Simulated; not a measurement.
# MnH2O2 (Pyrochroite): exchange against the Hubbard U, a fit and a prediction

How does one exchange coupling of MnH2O2 (Pyrochroite) follow the Hubbard U? One row of the series is withheld as a test of the fit.

Calculated with an electronic-structure code; PBEsol with U = 4 eV on Mn d; plane-wave spin-polarised DFT, collinear, default PAW files, exchange couplings from one run's states.

### Step 1. The starting structure

The structure is trigonal, space group P-3m1 (No. 164). The conventional cell has a = 3.250 Å, b = 3.250 Å, c = 4.480 Å, α = 90.00°, β = 90.00°, γ = 120.00°. Nearest to Mn lie 6 O at 2.13 Å. Nearest to H lie 1 O at 0.99 Å. Nearest to O lie 1 H at 0.99 Å and 3 Mn at 2.13 Å. Farther neighbours and most contacts between anions are not listed.

### Step 2. The reference run

File input.yaml:

```yaml
crystal:
  lattice:
    - [3.25, 0.0, 0.0]
    - [-3.25, 5.6291651246, 0.0]
    - [0.0, 0.0, 4.48]
  atoms:
    - { symbol: Mn, position: [0.0, 0.0, 0.0], spin: 4.2 }
    - { symbol: Mn, position: [0.0, 0.5, 0.0], spin: -4.2 }
    - { symbol: H, position: [0.3333333333, 0.3333333334, 0.446] }
    - { symbol: H, position: [0.3333333333, 0.8333333333, 0.446] }
    - { symbol: H, position: [0.6666666667, 0.1666666666, 0.554] }
    - { symbol: H, position: [0.6666666667, 0.6666666666, 0.554] }
    - { symbol: O, position: [0.3333333333, 0.3333333334, 0.226] }
    - { symbol: O, position: [0.3333333333, 0.8333333333, 0.226] }
    - { symbol: O, position: [0.6666666667, 0.1666666666, 0.774] }
    - { symbol: O, position: [0.6666666667, 0.6666666666, 0.774] }
magnetization:
  spin_polarized: true
kpoints:
  mp_grid: { grid: [8, 4, 6] }
  band_path:
    path:
      - [0.0, 0.0, 0.0]
      - [0.5, -0.5, 0.0]
      - [0.5, -1.0, 0.0]
      - [0.0, -0.5, 0.0]
      - [0.0, 0.0, 0.0]
      - [0.0, -0.5, 0.5]
      - [0.5, -1.0, 0.5]
    npoints: 11
hamiltonian:
  xc: pbesol
  hubbard:
    sites: [{ species: Mn, l: d, u_eff: 4.0, starting_ns: occupation_matrices }]
    projectors: ortho-atomic
scf:
  occupations: { method: fermi_dirac, width: 0.02 }
  lower_state_search: "off"
output:
  write_bands: true
  eigenstates:
    nscf_kmesh: { grid: [10, 5, 6] }
    top_band: c58
    exchange_couplings: { magnetic: [{ species: Mn }] }
checkpoint:
  read: ground.run
```

Launch:

```bash
$ dft run input.yaml --threads 8 --pin off --max-ram 15360MiB --backend cpu --events-out ev --progress --plain --runs-dir out
```

Numbers of over 12 decimals in the logs are rounded to 6 here.

What it wrote:

```text
[...]
k-point 1 ↑: bands = [... 25 lower, 5.0942, 5.1225, 7.1350, 7.5899, 9.7743, 11.8316, 12.3763, 12.7227, ... 11 higher]
  k-point 2 ↑: bands = [... 25 lower, 4.9804, 5.0663, 7.2205, 7.5675, 10.7046, 11.9309, 12.3066, 12.7040, ... 11 higher]
  k-point 65 ↓: bands = [... 25 lower, 4.7387, 5.0960, 6.8174, 7.2869, 12.3443, 12.3955, 12.8776, 12.9049, ... 11 higher]
Occupation matrices written to <dir>
[key lines of the parts left out:]
SCF converged after 13 iterations
Magnetization: 0.0000 μB (29.0000 up, 29.0000 down)
Free energy (F): -10042.741997 eV
Fermi energy:    8.523950 eV
```

Wall time 3.1 min (8 threads of Arm Neoverse V2, shared host); peak memory 1.9 GiB; 25 min of CPU time.

The state is antiferromagnetic, the couplings are taken by the formula for constrained moments, and E = −Σ J_ij e_i·e_j over ordered pairs of unit vectors. The series follows the Mn–Mn pairs at 3.25 Å that are the strongest in this run (other pairs at that distance have -0.366 to -0.366 meV and are not followed). The other runs read the same saved state with another U_eff and converge it again.

### Step 3. The series

| U (eV) | J (meV) | mean-field temperature (K) | largest moment (μB) | cheapest rotation on the mesh | gap |
| --- | --- | --- | --- | --- | --- |
| 0 | -5.072 | 123 | 4.06 | negative | open |
| 2.4 | ? | ? | ? | ? | ? |
| 4 | -1.699 | 43.1 | 4.18 | not negative | open |
| 5.6 | -1.22 | 37.8 | 4.21 | not negative | open |

The cheapest rotation is the lowest energy of a small turn of the moments; a negative one marks a state that is not the lowest by its couplings. Wanted: J at U = 2.4 eV.

### Step 4. The fit

As a first guess: antiferromagnetic exchange by virtual hops, direct or through an anion, goes as t²/(U + Δ) in its simplest form, with a hopping t and an offset Δ that U does not change. Then 1/|J| is a straight line in U: 1/|J| = a + b U.

| x = U | y = 1/\|J\| | x − x̄ | y − ȳ | fit |
| --- | --- | --- | --- | --- |
| 0 | 0.1972 | -3.20 | -0.338 | 0.1876 |
| 4 | 0.5886 | 0.800 | 0.0534 | 0.6220 |
| 5.6 | 0.8197 | 2.4 | 0.285 | 0.7958 |

With x̄ = 3.200 and ȳ = 0.5351, least squares gives b = Σ(x − x̄)(y − ȳ)/Σ(x − x̄)² = 0.1086 and a = ȳ − b x̄ = 0.1876. At x = 2.4 the line gives y = 0.4483, so J = -2.23 meV.

### Step 5. What came out

```json
{"J predicted by the fit": "-2.23 meV", "J of the withheld run": "-2.49 meV", "mean-field temperature of the withheld run": "59.2 K", "largest moment of the withheld run": "4.14 μB", "its cheapest rotation and gap": "negative, open"}
```

The fit predicts -2.23 meV, and the withheld run gave -2.49 meV: a miss of 11 %. The line holds the rows used within 6 % of J. No offset Δ is read from this fit. In 3 of the 4 runs the program gave no Tyablikov temperature (state not lowest and mean unsettled). Where the cheapest rotation is negative the state is not the lowest by its own couplings, or nearly so, and the mean-field temperature can be that of another order; the fit is made on J alone.

To bear in mind: Temperatures are mean-field values for classical spins, which lie above the model's own transition. Against total energies, these couplings put the other orders at 0.67 meV («antiferro q=(0,1/2,1/2) +−», self-consistent 0.35), 13 meV («antiferro q=(0,0,1/2) +−», self-consistent 6.3) and 15 meV («ferro +», self-consistent 8.2) a magnetic atom above «antiferro q=(0,1/2,0) +−» (free energies at a smearing of 0.02 eV; pairs out to 11.3 Å, the last 1 Å of which moves the sums by up to 0.0055 meV; q in fractions of the reciprocal vectors of the smallest cell). The cell is a database entry; whether it is the phase that this substance takes at low temperature was not checked, so the results belong to this structure alone. The program's own search for lower states was off in the run that this rests on.

[Logs and program files are shortened in this print: banners, set-up blocks, solver, clock and traceback lines can be left out without a mark of their own.]

[Logs are printed without paths, hosts, clocks, repeated set-up lines and the standing remarks that a program may print on its own settings, such as how far it seeks lower states.]

[Hosts, paths, dates, database ids (printed as entryN), source tags and the programs' standing remarks are cut or masked in the printed files.]

[Where a cell is said to come from a database of computed structures, the database is the Materials Project.]
